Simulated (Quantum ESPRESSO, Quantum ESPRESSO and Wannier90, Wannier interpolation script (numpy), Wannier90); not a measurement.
## TaC: spin Hall conductivity from Wannier functions

Aim: the intrinsic spin Hall conductivity of TaC and its change with filling.

Main program and level: Quantum ESPRESSO and Wannier90; PBE, plane waves, spinors with spin–orbit coupling; Wannier interpolation.

The database entry behind the starting cell differs from later determinations by our own check (0.1 to 0.3 % short, probably kX units), so it need not match the best structure at ambient conditions.

## (1) The structure

It takes space group Fm-3m (No. 225, cubic). Conventional cell: a = 4.446 Å, b = 4.446 Å, c = 4.446 Å, α = 90.00°, β = 90.00°, γ = 90.00°. Ta has 6 C at 2.22 Å nearest. Nearest to C lie 6 Ta at 2.22 Å. Farther neighbours are not listed.

The cell is taken from the Crystallography Open Database. 

## (2) Self-consistent run

Without spin–orbit coupling the spin Hall conductivity of a non-magnetic crystal vanishes, so the run uses two-component states. It also sets the energy scale for the windows of the Wannier step.

Contents of scf.in:

```
&control
  calculation = 'scf', prefix = 'w', outdir = './tmp', pseudo_dir = './pseudo'
/
&system
  ibrav = 0, nat = 2, ntyp = 2
  ecutwfc = 70
  occupations = 'smearing', smearing = 'fd', degauss = 0.003675
  nbnd = 37
  noncolin = .true., lspinorb = .true.
/
&electrons
  conv_thr = 1e-09, mixing_beta = 0.4, mixing_mode = 'plain', electron_maxstep = 100
/
CELL_PARAMETERS angstrom
 0.00000000 2.22300000 2.22300000
 2.22300000 0.00000000 2.22300000
 2.22300000 2.22300000 0.00000000
ATOMIC_SPECIES
 Ta 1.0 Ta.upf
 C 1.0 C.upf
ATOMIC_POSITIONS crystal
 Ta 0.00000000 0.00000000 0.00000000
 C 0.50000000 0.50000000 0.50000000
K_POINTS automatic
 8 8 8 0 0 0
```

The run is started by

```console
> OMP_NUM_THREADS=1 mpirun -n 4 pw.x -nk 4 -in scf.in > scf.out
```

Output:

```text
[excerpt: banner, timings and solver notes left out]
Program PWSCF v.7.5 starts
     bravais-lattice index     =            0
     lattice parameter (alat)  =       5.9409  a.u.
     unit-cell volume          =     148.2672 (a.u.)^3
     number of atoms/cell      =            2
     number of atomic types    =            2
     number of electrons       =        17.00
     number of Kohn-Sham states=           37
     kinetic-energy cutoff     =      70.0000  Ry
     charge density cutoff     =     280.0000  Ry
     scf convergence threshold =      1.0E-09
     mixing beta               =       0.4000
     number of iterations used =            8  plain     mixing
     Exchange-correlation= PBE
                           (   1   4   3   4   0   0   0)
     Non magnetic calculation with spin-orbit
     celldm(1)=   5.940915  celldm(2)=   0.000000  celldm(3)=   0.000000
     celldm(4)=   0.000000  celldm(5)=   0.000000  celldm(6)=   0.000000
     crystal axes: (cart. coord. in units of alat)
               a(1) = (   0.000000   0.707107   0.707107 )
               a(2) = (   0.707107   0.000000   0.707107 )
               a(3) = (   0.707107   0.707107   0.000000 )
     reciprocal axes: (cart. coord. in units 2 pi/alat)
               b(1) = ( -0.707107  0.707107  0.707107 )
               b(2) = (  0.707107 -0.707107  0.707107 )
               b(3) = (  0.707107  0.707107 -0.707107 )
     PseudoPot. # 1 for Ta read from file:
     ./pseudo/Ta.upf
     Pseudo is Norm-conserving + core correction, Zval = 13.0
     Generated using ONCVPSP code by D. R. Hamann
     PseudoPot. # 2 for C  read from file:
     ./pseudo/C.upf
     Pseudo is Norm-conserving + core correction, Zval =  4.0
     Generated using ONCVPSP code by D. R. Hamann
     atomic species   valence    mass     pseudopotential
     Ta               13.00     1.00000     Ta( 1.00)
     C                 4.00     1.00000     C ( 1.00)
     48 Sym. Ops., with inversion, found
   Cartesian axes
     site n.     atom                  positions (alat units)
         1        Ta     tau(   1) = (   0.0000000   0.0000000   0.0000000  )
         2        C      tau(   2) = (   0.7071068   0.7071068   0.7071068  )
     number of k points=    29  Fermi-Dirac smearing, width (Ry)=  0.0037
                       cart. coord. in units 2pi/alat
        k(    1) = (   0.0000000   0.0000000   0.0000000), wk =   0.0019531
        k(    2) = (   0.0883883   0.0883883  -0.0883883), wk =   0.0156250
[... cut ...]
     8.1761   8.1761  13.9301  13.9301  15.0110  15.0110  15.6938  15.6938
    20.2873  20.2873  22.6736  22.6736  24.0725  24.0725  25.7595  25.7595
    27.0988  27.0988  31.1333  31.1333  32.3150  32.3150  34.2410  34.2410
    36.5881  36.5881  40.6620  40.6620  40.9453
          k = 0.0000-0.3536 0.5303 (  1472 PWs)   bands (ev):
   -48.5105 -48.5105 -21.5156 -21.5156 -13.0789 -13.0789 -12.8213 -12.8213
     8.4620   8.4620  13.3099  13.3099  14.9327  14.9327  15.4111  15.4111
    21.5148  21.5148  21.7495  21.7495  23.9942  23.9942  25.4875  25.4875
    28.0530  28.0530  31.4644  31.4644  32.7665  32.7665  33.0342  33.0342
    36.8291  36.8291  39.7000  39.7000  41.6169
          k =-0.7071 0.1768-0.0000 (  1476 PWs)   bands (ev):
   -48.5057 -48.5057 -21.5310 -21.5310 -13.1092 -13.1092 -12.8499 -12.8499
     7.6657   7.6657  14.8964  14.8964  15.3774  15.3774  16.2534  16.2534
    19.3885  19.3885  23.5063  23.5063  24.0400  24.0400  24.4457  24.4457
    26.9622  26.9622  29.7660  29.7660  32.1091  32.1091  35.8853  35.8853
    37.8600  37.8600  40.0431  40.0431  40.7983
          k =-0.7071 0.3536 0.0000 (  1448 PWs)   bands (ev):
   -48.5057 -48.5057 -21.5309 -21.5309 -13.0630 -13.0630 -12.9054 -12.9054
     8.1633   8.1633  14.6902  14.6902  14.7034  14.7034  15.2924  15.2924
    21.6269  21.6269  21.6523  21.6523  24.1771  24.1771  25.1021  25.1021
    26.5717  26.5717  32.6458  32.6458  33.2347  33.2347  33.6182  33.6182
    36.3790  36.3790  40.3377  40.4301  40.4317
     the Fermi energy is    20.2112 ev
!    total energy              =    -142.60016303 Ry
     estimated scf accuracy    <          6.5E-10 Ry
     smearing contrib. (-TS)   =      -0.00053763 Ry
     internal energy E=F+TS    =    -142.59962540 Ry
     The total energy is F=E-TS. E is the sum of the following terms:
     one-electron contribution =      -8.48521760 Ry
     hartree contribution      =      14.40704647 Ry
     xc contribution           =     -34.07686022 Ry
     ewald contribution        =    -114.44459406 Ry
     convergence has been achieved in   9 iterations
     XML data file, charge density, pseudopotentials, collected wavefunctions
     Called by init_run:
     Called by electrons:
     Called by c_bands:
     Called by *egterg:
     Called by h_psi:
                                        0.00s GPU  (     293 calls)
     General routines
     Parallel routines
=------------------------------------------------------------------------------=
   JOB DONE.
=------------------------------------------------------------------------------=
=------------------------------------------------------------------------------=
   JOB DONE.
=------------------------------------------------------------------------------=
```

Elapsed: 24 s, on 4 MPI ranks of AMD EPYC 7R43, shared host; 92 s of CPU time.

Numbers from this step:

| Quantity | Value |
| --- | --- |
| Fermi energy | 20.21 eV |

The run, held to time reversal, converged; its Fermi energy lies at 20.21 eV on this program's zero.

## (3) States along a path

A path that lies mostly off the mesh serves as the test of the interpolation.

Contents of bands.in:

```
&control
  calculation = 'bands', prefix = 'w', outdir = './tmp', pseudo_dir = './pseudo', verbosity = 'low'
/
&system
  ibrav = 0, nat = 2, ntyp = 2
  ecutwfc = 70
  occupations = 'smearing', smearing = 'fd', degauss = 0.003675
  nbnd = 37
  noncolin = .true., lspinorb = .true.
/
&electrons
  conv_thr = 1e-09, mixing_beta = 0.4, mixing_mode = 'plain', electron_maxstep = 100, diago_full_acc = .true.
/
CELL_PARAMETERS angstrom
 0.00000000 2.22300000 2.22300000
 2.22300000 0.00000000 2.22300000
 2.22300000 2.22300000 0.00000000
ATOMIC_SPECIES
 Ta 1.0 Ta.upf
 C 1.0 C.upf
ATOMIC_POSITIONS crystal
 Ta 0.00000000 0.00000000 0.00000000
 C 0.50000000 0.50000000 0.50000000
K_POINTS crystal_b
6
 0.00000000 0.00000000 0.00000000 10
 0.50000000 0.00000000 0.50000000 10
 0.62500000 0.25000000 0.62500000 10
 0.37500000 0.37500000 0.75000000 10
 0.00000000 0.00000000 0.00000000 10
 0.50000000 0.50000000 0.50000000 10
```

The run is started by

```console
> OMP_NUM_THREADS=1 mpirun -n 4 pw.x -nk 4 -in bands.in > bands.out
```

Output:

```text
[excerpt: banner, timings and solver notes left out]
[banner, memory and clock lines left out]
     bravais-lattice index     =            0
     lattice parameter (alat)  =       5.9409  a.u.
     unit-cell volume          =     148.2672 (a.u.)^3
     number of atoms/cell      =            2
     number of atomic types    =            2
     number of electrons       =        17.00
     number of Kohn-Sham states=           37
     kinetic-energy cutoff     =      70.0000  Ry
     charge density cutoff     =     280.0000  Ry
     Exchange-correlation= PBE
[...]
34.3487  34.3487  42.0715  42.0715  42.9701
          k = 0.3536 0.3536 0.3536 (  1476 PWs)   bands (ev):
   -48.5217 -48.5217 -21.4807 -21.4807 -13.1385 -13.1385 -12.5821 -12.5821
     9.6402   9.6402  11.2530  11.2530  14.4399  14.4399  14.5655  14.5655
    22.7492  22.7492  22.7764  22.7764  23.8525  23.8525  25.3086  25.3086
    30.0648  30.0648  30.1245  30.1245  31.8848  31.8848  32.6813  32.6813
    34.4896  34.4896  42.6067  42.6067  43.2391
     XML data file, pseudopotentials, collected wavefunctions
                                        0.00s GPU  (     506 calls)
                                        0.00s GPU  (     506 calls)
```

Wall time 23 s (4 MPI ranks).

## (4) States on the Wannier mesh

This interface needs every point of a uniform mesh, without symmetry, and many empty states for the outer window.

Contents of nscf.in:

```
&control
  calculation = 'nscf', prefix = 'w', outdir = './tmp', pseudo_dir = './pseudo', verbosity = 'low'
/
&system
  ibrav = 0, nat = 2, ntyp = 2
  ecutwfc = 70
  occupations = 'smearing', smearing = 'fd', degauss = 0.003675
  nbnd = 62
  noncolin = .true., lspinorb = .true.
  nosym = .true., noinv = .true.
/
&electrons
  conv_thr = 1e-09, mixing_beta = 0.4, mixing_mode = 'plain', electron_maxstep = 100, diago_full_acc = .true.
/
CELL_PARAMETERS angstrom
 0.00000000 2.22300000 2.22300000
 2.22300000 0.00000000 2.22300000
 2.22300000 2.22300000 0.00000000
ATOMIC_SPECIES
 Ta 1.0 Ta.upf
 C 1.0 C.upf
ATOMIC_POSITIONS crystal
 Ta 0.00000000 0.00000000 0.00000000
 C 0.50000000 0.50000000 0.50000000
K_POINTS crystal
125
 0.0000000000 0.0000000000 0.0000000000 0.00800000
 0.0000000000 0.0000000000 0.2000000000 0.00800000
 0.0000000000 0.0000000000 0.4000000000 0.00800000
 ... (the rest of the uniform mesh)
```

The run is started by

```console
> OMP_NUM_THREADS=1 mpirun -n 4 pw.x -nk 4 -in nscf.in > nscf.out
```

Output:

```text
[excerpt: banner, timings and solver notes left out]
[banner, memory and clock lines left out]
     bravais-lattice index     =            0
     lattice parameter (alat)  =       5.9409  a.u.
     unit-cell volume          =     148.2672 (a.u.)^3
     number of atoms/cell      =            2
     number of atomic types    =            2
     number of electrons       =        17.00
     number of Kohn-Sham states=           62
     kinetic-energy cutoff     =      70.0000  Ry
     charge density cutoff     =     280.0000  Ry
[...]
Dense  grid:    11791 G-vectors     FFT dimensions: (  32,  32,  32)
     The potential is recalculated from file :
     ./tmp/w.save/charge-density
     Starting wfcs are   28 randomized atomic wfcs +   34 random wfcs
     Band Structure Calculation
     End of band structure calculation
     Number of k-points >= 100: set verbosity='high' to print the bands.
     the Fermi energy is    19.9898 ev
     (compare with:    20.2112 eV, computed in scf)
     XML data file, pseudopotentials, collected wavefunctions
                                        0.00s GPU  (    1323 calls)
                                        0.00s GPU  (    1323 calls)
```

Elapsed: 1.8 min, on 4 MPI ranks.

## (5) The interface to Wannier90

Overlaps between neighbouring points give spreads and the position operator; the spin matrices serve the spin current.

Contents of pw2wan.in:

```
&inputpp
  outdir = './tmp', prefix = 'w', seedname = 'w'
  write_mmn = .true., write_amn = .true., write_spn = .true., spn_formatted = .true.
/
```

The run is started by

```console
> OMP_NUM_THREADS=1 mpirun -n 4 pw2wannier90.x -in pw2wan.in > pw2wannier90.out
```

Output:

```text
[excerpt: banner, timings and solver notes left out]
[banner, memory and clock lines left out]
     Reading nscf_save data
     ./tmp/w.save/
     IMPORTANT: XC functional enforced from input :
     Exchange-correlation= PBE
                           (   1   4   3   4   0   0   0)
     Any further DFT definition will be discarded
     Please, verify this is what you really want
     Reading collected, re-writing distributed wavefunctions
      Spin CASE ( non-collinear )
  Wannier mode is: standalone
  -----------------
  *** Reading nnkp
  -----------------
[...]
0.000000    0.000000    0.000000  1  1  1    1.000000
[... cut ...]
  *** Compute  A projections
  Number of local k points =      125
  AMN calculated
  ---------------
  *** Compute  M
  ---------------
  Number of local k points =      125
  MMN calculated
  ------------------
  *** Compute  Spin
  ------------------
  Number of local k points =      125
  SPIN calculated
  *** Orbital terms are not computed
  *** SHC terms are not computed
  ----------------
  *** Write bands
  ----------------
  *** Plot info is not printed
  *** Parity info is not printed
  ------------
  *** Stop pp
  ------------
     Internal routines:
     Internal routines:
```

It took 34 s on 4 MPI ranks.

## (6) Wannier90

The subspace is chosen for smoothness across the zone with the frozen states kept; with no localisation steps the functions are the projections of the trial orbitals on that subspace.

Contents of w.win:

```
num_wann = 26
num_bands = 54
exclude_bands = 1-8
dis_win_max = 61.47
dis_froz_max = 23.21
dis_num_iter = 40
dis_conv_tol = 1e-7
dis_mix_ratio = 0.8
num_iter = 0
conv_tol = 1e-6
conv_window = 4
num_print_cycles = 50
guiding_centres = true
spinors = true
spn_formatted = true
write_u_matrices = true
begin projections
f=0.000000,0.000000,0.000000:s;p;d
f=0.500000,0.500000,0.500000:s;p
end projections
begin unit_cell_cart
ang
 0.00000000 2.22300000 2.22300000
 2.22300000 0.00000000 2.22300000
 2.22300000 2.22300000 0.00000000
end unit_cell_cart
begin atoms_frac
Ta 0.00000000 0.00000000 0.00000000
C 0.50000000 0.50000000 0.50000000
end atoms_frac
mp_grid = 5 5 5
begin kpoints
 0.0000000000 0.0000000000 0.0000000000
 0.0000000000 0.0000000000 0.2000000000
 0.0000000000 0.0000000000 0.4000000000
 ... (the rest of the uniform mesh)
end kpoints
```

The run is started by

```console
> OMP_NUM_THREADS=1 mpirun -n 4 wannier90.x w > wannier90.out
```

Output:

```text
[excerpt: banners, tables of k-points and intermediate centres left out]
                                    SYSTEM
                                    ------
                              Lattice Vectors (Ang)
                    a_1     0.000000   2.223000   2.223000
                    a_2     2.223000   0.000000   2.223000
                    a_3     2.223000   2.223000   0.000000
                   Unit Cell Volume:      21.97093  (Ang^3)
                        Reciprocal-Space Vectors (Ang^-1)
                    b_1    -1.413222   1.413222   1.413222
                    b_2     1.413222  -1.413222   1.413222
                    b_3     1.413222   1.413222  -1.413222
 *----------------------------------------------------------------------------*
 |   Site       Fractional Coordinate          Cartesian Coordinate (Ang)     |
 +----------------------------------------------------------------------------+
 | ta   1   0.00000   0.00000   0.00000   |    0.00000   0.00000   0.00000    |
 | c    1   0.50000   0.50000   0.50000   |    2.22300   2.22300   2.22300    |
 *----------------------------------------------------------------------------*
                                ------------
                                K-POINT GRID
[... cut ...]
  WF centre and spread    8  ( -0.000000, -0.000000, -0.000000 )     2.31848717
  WF centre and spread    9  ( -0.000000,  0.000000,  0.000000 )     0.98545781
  WF centre and spread   10  (  0.000000, -0.000000,  0.000000 )     0.98545781
  WF centre and spread   11  (  0.000000, -0.000000, -0.000000 )     1.29105941
  WF centre and spread   12  (  0.000000,  0.000000, -0.000000 )     1.29105941
  WF centre and spread   13  ( -0.000000, -0.000000, -0.000000 )     1.29105941
  WF centre and spread   14  (  0.000000, -0.000000,  0.000000 )     1.29105941
  WF centre and spread   15  (  0.000000, -0.000000,  0.000000 )     0.98545792
  WF centre and spread   16  (  0.000000,  0.000000, -0.000000 )     0.98545792
  WF centre and spread   17  (  0.000000,  0.000000,  0.000000 )     1.29106019
  WF centre and spread   18  (  0.000000,  0.000000, -0.000000 )     1.29106019
  WF centre and spread   19  (  2.223000,  2.223000,  2.223000 )     0.74101087
  WF centre and spread   20  (  2.223000,  2.223000,  2.223000 )     0.74101087
  WF centre and spread   21  (  2.223000,  2.223000,  2.223000 )     0.69405186
  WF centre and spread   22  (  2.223000,  2.223000,  2.223000 )     0.69405186
  WF centre and spread   23  (  2.223000,  2.223000,  2.223000 )     0.69405196
  WF centre and spread   24  (  2.223000,  2.223000,  2.223000 )     0.69405196
  WF centre and spread   25  (  2.223000,  2.223000,  2.223000 )     0.69405196
  WF centre and spread   26  (  2.223000,  2.223000,  2.223000 )     0.69405196
  Sum of centres and spreads ( 17.784000, 17.784000, 17.784000 )    35.57171165
         Spreads (Ang^2)       Omega I      =    20.112684717
        ================       Omega D      =     0.000559911
                               Omega OD     =    15.458467023
    Final Spread (Ang^2)       Omega Total  =    35.571711652
 Writing checkpoint file w.chk... done
 *---------------------------------------------------------------------------*
 |                               PLOTTING                                    |
 *---------------------------------------------------------------------------*
 *===========================================================================*
 *===========================================================================*
 All done: wannier90 exiting
```

Wannier90's subspace iteration was stopped at its cap, which is common practice; the check of the interpolation is the first test of the model.

Read from the output:

```yaml
gauge_invariant_spread: 20.11 Å²
diagonal_spread: 5.60e-4 Å²
off_diagonal_spread: 15.46 Å²
total_spread: 35.57 Å²
```

(Continued in part 2 of 2.)

[Logs and program files are shortened in this print: banners, set-up blocks, solver, clock and traceback lines can be left out without a mark of their own.]

[Logs are printed without paths, hosts, clocks, repeated set-up lines and the standing remarks that a program may print on its own settings, such as how far it seeks lower states.]

[Hosts, paths, dates, database ids (printed as entryN), source tags and the programs' standing remarks are cut or masked in the printed files.]

[Where a cell is said to come from a database of computed structures, the database is the Materials Project.]

[Lattice constants of own cells that a recipe calls measured were typed without a cited source.]
